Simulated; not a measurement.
# Ta_In in In6WO12 (R-3), charge 0

Wanted: the geometry of Ta_In at charge 0 in In6WO12 (R-3), and the states that it brings. We take a cell of 57 host atoms with 1 In taken out and 1 Ta put in.

Calculated with an electronic-structure code; plane-wave PAW DFT, PBEsol and r2SCAN; relaxation and single points of a defect supercell.

This is a report of a sequence of runs, with most program output left out.

## (1) The structure

The cell holds 57 atoms: 17 In, 1 Ta, 3 W and 36 O. Its edges and angles: a = 9.520 Å, b = 9.520 Å, c = 8.949 Å, α = 90.0°, β = 90.0°, γ = 120.0°. It derives from In6WO12 (space group R-3). Nearest the centre at fractional (0.633, 0.550, 0.689): Ta5 at 0.00 Å, O38 at 2.08 Å, O24 at 2.11 Å, O56 at 2.21 Å, O33 at 2.23 Å, O26 at 2.25 Å, O53 at 2.29 Å, O47 at 2.82 Å.

Known beforehand: the electronic dielectric constant, (5.58, 5.58, 5.24), and the static one, (50.41, 50.41, 19.21), computed on the host (DFPT, PBEsol).

The cell's shortest repeat is 8.9 Å.

The total moment is held at 2 μB.

## (2) Geometry, PBEsol

Each atom starts 0.05 Å or so off its site in a random direction. Forces are taken at one point at (¼, ¼, ¼). The moment is locked at 2 μB to get this spin state; other moments, where tried, are runs of their own.

The input, q0_M2.relax/input.yaml:

```yaml
crystal:
  lattice:
    - [9.51987652, 0.0, 0.0]
    - [-4.75993826, 8.2444549, 5.0e-08]
    - [0.0, -5.0e-08, 8.94941617]
  atoms:
    - { symbol: In, position: [0.11707317, 0.41700908, 0.02246467] }
    - { symbol: In, position: [0.45040651, 0.08367575, 0.68913133] }
    - { symbol: In, position: [0.78373984, 0.75034242, 0.355798] }
    - { symbol: In, position: [0.29993591, 0.88292683, 0.02246467] }
    - { symbol: Ta, position: [0.63326924, 0.54959349, 0.68913133] }
    - { symbol: In, position: [0.96660258, 0.21626016, 0.355798] }
    - { symbol: In, position: [0.24965758, 0.03339742, 0.355798] }
    - { symbol: In, position: [0.58299092, 0.70006409, 0.02246467] }
    - { symbol: In, position: [0.91632425, 0.36673076, 0.68913133] }
    - { symbol: In, position: [0.21626016, 0.24965758, 0.644202] }
    - { symbol: In, position: [0.54959349, 0.91632425, 0.31086867] }
    - { symbol: In, position: [0.88292683, 0.58299092, 0.97753533] }
    - { symbol: In, position: [0.03339742, 0.78373984, 0.644202] }
    - { symbol: In, position: [0.36673076, 0.45040651, 0.31086867] }
    - { symbol: In, position: [0.70006409, 0.11707317, 0.97753533] }
    - { symbol: In, position: [0.08367575, 0.63326924, 0.31086867] }
    - { symbol: In, position: [0.41700908, 0.29993591, 0.97753533] }
    - { symbol: In, position: [0.75034242, 0.96660258, 0.644202] }
    - { symbol: W, position: [0.0, 0.0, 0.0] }
    - { symbol: W, position: [0.33333333, 0.66666667, 0.66666667] }
    - { symbol: W, position: [0.66666667, 0.33333333, 0.33333333] }
    - { symbol: O, position: [0.13396173, 0.44788141, 0.27185623] }
    - { symbol: O, position: [0.46729507, 0.11454807, 0.93852289] }
    - { symbol: O, position: [0.8006284, 0.78121474, 0.60518956] }
    - { symbol: O, position: [0.31391967, 0.86603827, 0.27185623] }
    - { symbol: O, position: [0.64725301, 0.53270493, 0.93852289] }
    - { symbol: O, position: [0.98058634, 0.1993716, 0.60518956] }
    - { symbol: O, position: [0.21878526, 0.01941366, 0.60518956] }
    - { symbol: O, position: [0.55211859, 0.68608033, 0.27185623] }
    - { symbol: O, position: [0.88545193, 0.35274699, 0.93852289] }
    - { symbol: O, position: [0.1993716, 0.21878526, 0.39481044] }
    - { symbol: O, position: [0.53270493, 0.88545193, 0.06147711] }
    - { symbol: O, position: [0.86603827, 0.55211859, 0.72814377] }
    - { symbol: O, position: [0.01941366, 0.8006284, 0.39481044] }
    - { symbol: O, position: [0.35274699, 0.46729507, 0.06147711] }
    - { symbol: O, position: [0.68608033, 0.13396173, 0.72814377] }
    - { symbol: O, position: [0.11454807, 0.64725301, 0.06147711] }
    - { symbol: O, position: [0.44788141, 0.31391967, 0.72814377] }
    - { symbol: O, position: [0.78121474, 0.98058634, 0.39481044] }
    - { symbol: O, position: [0.17331527, 0.49026817, 0.7856285] }
    - { symbol: O, position: [0.50664861, 0.15693484, 0.45229517] }
    - { symbol: O, position: [0.83998194, 0.8236015, 0.11896184] }
    - { symbol: O, position: [0.15693484, 0.65028623, 0.54770483] }
    - { symbol: O, position: [0.49026817, 0.3169529, 0.2143715] }
    - { symbol: O, position: [0.8236015, 0.98361957, 0.88103816] }
    - { symbol: O, position: [0.01638043, 0.83998194, 0.88103816] }
    - { symbol: O, position: [0.34971377, 0.50664861, 0.54770483] }
    - { symbol: O, position: [0.6830471, 0.17331527, 0.2143715] }
    - { symbol: O, position: [0.16001806, 0.1763985, 0.88103816] }
    - { symbol: O, position: [0.49335139, 0.84306516, 0.54770483] }
    - { symbol: O, position: [0.82668473, 0.50973183, 0.2143715] }
    - { symbol: O, position: [0.1763985, 0.01638043, 0.11896184] }
    - { symbol: O, position: [0.50973183, 0.6830471, 0.7856285] }
    - { symbol: O, position: [0.84306516, 0.34971377, 0.45229517] }
    - { symbol: O, position: [0.3169529, 0.82668473, 0.7856285] }
    - { symbol: O, position: [0.65028623, 0.49335139, 0.45229517] }
    - { symbol: O, position: [0.98361957, 0.16001806, 0.11896184] }
  host:
    repeats: [1, 1, 1]
    atoms:
      - { symbol: In, position: [0.11707317, 0.41700908, 0.02246467] }
      - { symbol: In, position: [0.45040651, 0.08367575, 0.68913133] }
      # ... 55 more atoms of the perfect host
basis:
  ecutwfc: 420
  xc_grid: 2
hamiltonian:
  xc: pbesol
kpoints:
  mp_grid: { grid: [1, 1, 1], shift: [0.25, 0.25, 0.25] }
magnetization:
  spin_polarized: true
  initial_magnetization: 2
  spin_locking: { lock_magnetization: hard }
scf:
  occupations: { method: fixed }
  max_iter: 60
output:
  forces: true
  charged_corrections:
    epsilon: [5.58, 5.58, 5.24]
    static_epsilon: [50.41, 50.41, 19.21]
    defect_position: [0.633269, 0.549593, 0.689131]
relax:
  f_tol: 0.02
  max_steps: 80
  random_displacement: { amplitude: 0.05, seed: 7567 }
checkpoint:
  write: "../q0_M2.relax.run"
  compress: false
  write_wavefunctions: true
  write_every: 100000
```

Launch:

```console
> dft run input.yaml --threads 4 --pin off --max-ram 7536MiB --backend cpu --events-out ev --progress --plain --runs-dir out
```

Wall time 6 min (4 threads of Arm Neoverse V1, shared host); peak memory 2.6 GiB; 23 min of CPU time.

Relaxation path:

```csv
step,energy less that of the first step (eV),largest force component (eV/Å)
1,0.0000,2.7960
2,-2.1481,1.3770
3,-2.6234,0.8416
4,-2.7297,0.4157
5,-2.7749,0.3187
6,-2.8122,0.1154
7,-2.8201,0.1170
8,-2.8258,0.0641
9,-2.8211,0.2220
10,-2.8289,0.0299
11,-2.8305,0.0339
12,-2.8314,0.0400
13,-2.8318,0.0165
14,-2.8318,0.0165
```

Relaxation step 9 was tried and not accepted.

The atoms that moved most (Å, from the sites as typed, ahead of the random displacement, the mean shift of all atoms taken out):

```csv
atom,dx,dy,dz,length
O47,0.370,0.005,0.103,0.384
O33,-0.296,-0.075,-0.102,0.322
O51,-0.132,0.163,0.110,0.237
O53,0.176,-0.098,-0.027,0.203
O56,-0.012,-0.071,0.186,0.199
O43,-0.080,-0.101,0.094,0.159
O26,-0.035,-0.027,-0.151,0.157
O40,0.118,-0.087,-0.041,0.152
```

The largest force component ends at 0.0165 eV/Å, within the tolerance of 0.02 eV/Å. The energy fell by 2.83 eV, counted from the randomly displaced start.

Neighbours of Ta5 at the end:

```csv
atom,distance (Å)
O38,1.951
O56,2.022
O53,2.033
O24,2.039
O33,2.056
O26,2.161
O47,2.308
W20,3.424
In13,3.437
In10,3.450
In8,3.468
In17,3.473
```

## (3) Single point

The relaxed structure is kept and the sampling changed to a 2×2×2 shifted mesh. This run also reports how far each state near the gap is spread, and the spin density at the nuclei.

The sampling is now a 2×2×2 shifted mesh.

The input, q0_M2.point/input.yaml:

```yaml
crystal:
  checkpoint: "../q0_M2.relax.run"
  host: checkpoint
basis:
  ecutwfc: 420
  xc_grid: 2
hamiltonian:
  xc: pbesol
kpoints:
  mp_grid: { grid: [2, 2, 2], shift: [0.5, 0.5, 0.5] }
magnetization:
  spin_polarized: true
  initial_magnetization: 2
  spin_locking: { lock_magnetization: hard }
scf:
  occupations: { method: fermi_dirac, width: 0.01 }
  max_iter: 60
output:
  forces: true
  eigenvalues: true
  charged_corrections:
    epsilon: [5.58, 5.58, 5.24]
    static_epsilon: [50.41, 50.41, 19.21]
    defect_position: [0.633269, 0.549593, 0.689131]
  eigenstates: { localisation: true }
  populations: true
  efg: {}
  band_densities: [{ bands: [v1, v1] }, { bands: [c1, c1] }]
  write_density: true
  write_potential: true
  volumetric_format: npy
checkpoint:
  read: "../q0_M2.relax.run"
  write: "../q0_M2.point.run"
  compress: false
  write_wavefunctions: false
  write_every: 100000
```

Elapsed: 3.3 min, on 4 threads; peak memory 4.4 GiB.

Under PBEsol at a 2×2×2 shifted mesh the largest force component on this structure is 0.19 eV/Å, so it isn't at rest in these settings.

States next to the filling edge at the first k-point, on the run's own zero (eigenstates.tsv). The participation number counts the atoms that a state is spread over, of 57; bands count from 0.

```csv
spin,band,energy (eV),occupation,participation,largest share on,share
down,239,8.893,1.00,32.7,O43,0.07
down,240,8.919,1.00,34.3,O27,0.05
down,241,8.935,1.00,28.8,O47,0.07
down,242,8.979,1.00,32.0,O42,0.06
down,243,9.013,1.00,30.5,O54,0.06
down,244,9.053,1.00,20.7,O33,0.13
down,245,12.197,0.00,26.7,W21,0.12
down,246,12.279,0.00,13.2,W21,0.22
down,247,12.307,0.00,15.7,W21,0.15
down,248,12.462,0.00,13.0,W19,0.21
down,249,12.505,0.00,10.1,W21,0.23
up,240,8.902,1.00,34.6,O27,0.06
up,241,8.919,1.00,28.8,O47,0.07
up,242,8.961,1.00,31.6,O42,0.07
up,243,8.998,1.00,29.9,O54,0.06
up,244,9.035,1.00,20.7,O33,0.13
up,245,11.895,1.00,4.8,W20,0.44
up,246,12.048,0.08,12.6,W19,0.22
up,247,12.154,0.00,16.2,W21,0.19
up,248,12.260,0.00,13.6,W20,0.21
up,249,12.299,0.00,10.2,W21,0.21
up,250,12.388,0.00,12.8,W21,0.18
```

Löwdin populations of the atoms near the centre, and their excess over far atoms of the same element, which can also hold differences between inequivalent host sites (the log counts sites from 0):

```csv
atom,distance from the centre (Å),electrons,excess
Ta5,0.14,11.229,-
O33,1.92,6.681,-0.011
O38,2.00,6.664,-0.028
O24,2.00,6.697,0.005
O56,2.05,6.656,-0.036
O53,2.09,6.655,-0.037
O26,2.10,6.694,0.002
O47,2.45,6.705,0.013
```

The largest moments in the atoms' spheres: W20 0.31, W19 0.12, W21 0.09, O55 0.02, O28 0.02, Ta5 0.02 μB.

Contact couplings A = (2/3) μ0 ge μB gN μN ρs / (2S h), for each element's most abundant magnetic isotope:

```csv
atom,isotope,distance from the centre (Å),contact spin density (e/Å³),A (MHz)
In13,115In,3.32,10.5,767.4
In9,115In,3.80,4.22,307.8
In11,115In,5.20,4.19,306.2
In12,115In,3.43,4.03,294.0
In15,115In,5.13,4.00,291.9
In1,115In,5.34,3.97,289.8
In8,115In,3.45,3.92,285.8
In4,115In,6.25,3.77,275.1
In16,115In,5.15,3.59,262.0
In3,115In,3.50,3.39,247.7
```

Spin density in the ab plane at fractional z = 0.689, through the centre, with atoms of In and Ta and W and O within 0.45 Å of it.

Ten even steps from '0' (0.00 e/Å³) to '9' (0.20 e/Å³), each cell a mean:
```
000000000000000000000000000
000000000000000000000000000
000000000000000000000000000
000000000000000000000000000
000000000000000000000000000
000000012111000000000000000
000000157232100000000000000
000001496444200000000000000
000001553585100000000000000
000001212651000000000001000
000000001210000000000012000
000000000000000000000000000
000000000000000000000000000
000000000000000000000000000
000000000000000000000000000
000000000000000000000000000
000000000000000000000000000
000000000000000000000000000
000000000000000000000000000
000000000000000000000000000
000000000000000000000000000
000000000000000000000000000
000000000000000000000000000
000000000000000000000000000
```
Columns run along a (9.5 Å), rows up along b (9.5 Å). Atoms in or near the plane, at fractional coordinates: In at (0.45, 0.08), Ta at (0.62, 0.55), In at (0.92, 0.37), In at (0.22, 0.25), In at (0.03, 0.78), In at (0.76, 0.97), W at (0.33, 0.67), O at (0.83, 0.54), O at (0.69, 0.14), O at (0.46, 0.32).

Valence density in the ab plane at fractional z = 0.689, through the centre, with atoms of In and Ta and W and O within 0.45 Å of it. It is the smooth field of the valence electrons, not physical close to the nuclei.

Ten even steps from '0' (0 e/Å³) to '9' (11 e/Å³), each cell a mean:
```
000000000000000000024310000
000000000000000000122100000
000000000000000000000000000
122000000000000000000000000
453100000000000000000000001
541000000110000000000000002
210000002332000000000000001
000000024441000000000000000
000000134420000001100000000
000000022100000133310012100
000000000000000333310254100
000000000000001333101332000
000000000000001221000110011
100000000000000000000000354
000000000000011000000003894
000000000001331000000015851
000001320002420000000012210
000014530001100000000000000
000024310000000000000000000
000011000000010000221000000
000000000001342002431000000
000000000016962002210000000
000000000037830000000100000
000000000023200000012310000
```
Columns run along a (9.5 Å), rows up along b (9.5 Å). Atoms in or near the plane, at fractional coordinates: In at (0.45, 0.08), Ta at (0.62, 0.55), In at (0.92, 0.37), In at (0.22, 0.25), In at (0.03, 0.78), In at (0.76, 0.97), W at (0.33, 0.67), O at (0.83, 0.54), O at (0.69, 0.14), O at (0.46, 0.32).

Electrostatic potential energy in the ab plane at fractional z = 0.689, through the centre, with atoms of In and Ta and W and O within 0.45 Å of it. With pseudopotentials it is smooth inside the atoms' cores, unlike the true potential.

Ten even steps from '_' (-39 eV) to '@' (14 eV), each cell a mean:
```
@@@@@@@@@@@@@@@@%%##++++##%%@@@@@@%%++::....==##@@@@@@
@@@@@@@@@@@@@@@@@@@@%%@@@@@@@@@@@@##==::::--##@@@@@@@@
%%******%%@@@@@@@@@@@@@@@@@@@@@@@@%%++==++##@@@@@@@@@@
==::::==##@@@@@@@@@@@@@@@@@@@@@@@@%%%%%%@@@@@@@@@@@@##
......==%%@@@@@@@@%%####%%@@@@@@@@@@@@@@@@@@@@@@@@##==
....--**@@@@@@%%##==::==**%%@@@@@@@@@@@@@@%%@@@@%%++::
::--**%%@@@@%%**..____..**%%@@@@@@@@@@@@@@@@@@@@%%++--
**%%@@@@@@@@**..______::##@@@@@@%%######%%@@@@@@%%##**
@@@@@@@@@@%%==______..++%%@@@@##++--::==##%%@@%%%%%%%%
@@@@@@@@@@%%==..__::++%%@@@@##==______--##%%==--++@@@@
@@@@@@@@@@%%**++++##@@@@@@%%==________==##--__..**@@@@
%%%%@@@@@@@@%%%%@@@@@@@@@@##::______--####::..==%%%%%%
++%%@@@@@@@@@@@@@@@@@@@@%%##--....==##@@%%**##%%**==--
--##@@@@@@@@@@@@@@@@@@@@@@%%******%%@@@@@@@@%%++::....
==%%@@@@@@@@%%%%%%@@@@@@##++**%%@@@@@@@@@@@@**::......
##@@@@@@@@##++++**%%@@**::..++@@@@@@@@@@@@%%--......--
@@@@@@@@**--::::==%%##--..--%%@@@@@@@@@@@@##==::::==##
@@@@@@##--....::++%%%%++++%%@@@@@@@@@@@@@@%%##**##%%@@
@@@@%%++::....==##@@@@@@%%%%%%%%@@@@@@%%%%@@@@@@@@@@@@
@@@@%%**----++##@@@@@@%%++==++##@@%%==--++@@@@@@@@@@@@
@@@@%%######%%@@@@@@##--....::**%%==..::**@@@@@@@@@@@@
@@@@@@@@@@@@@@@@@@##--......--##%%==--**%%%%%%%%@@@@@@
@@@@@@@@@@@@@@@@%%++::....::++%%@@%%%%##++====##%%@@@@
@@@@@@@@@@%%%%@@%%++::..::++%%@@@@@@##==::..--**%%@@@@
```
Columns run along a (9.5 Å; values clipped at the 3rd and 97th percentile), rows up along b (9.5 Å). Atoms in or near the plane, at fractional coordinates: In at (0.45, 0.08), Ta at (0.62, 0.55), In at (0.92, 0.37), In at (0.22, 0.25), In at (0.03, 0.78), In at (0.76, 0.97), W at (0.33, 0.67), O at (0.83, 0.54), O at (0.69, 0.14), O at (0.46, 0.32).

[end of part 1 of 2]

[Logs are printed without paths, hosts, clocks, repeated set-up lines and the standing remarks that a program may print on its own settings, such as how far it seeks lower states.]

[Hosts, paths, dates, database ids (printed as entryN), source tags and the programs' standing remarks are cut or masked in the printed files.]

[A defect's name tells the site on which it was built; relaxed atoms can leave that site.]

[For some hosts the program warned that the k-mesh of the response run may be too coarse for force constants and the static dielectric constant; such warnings are not shown here.]
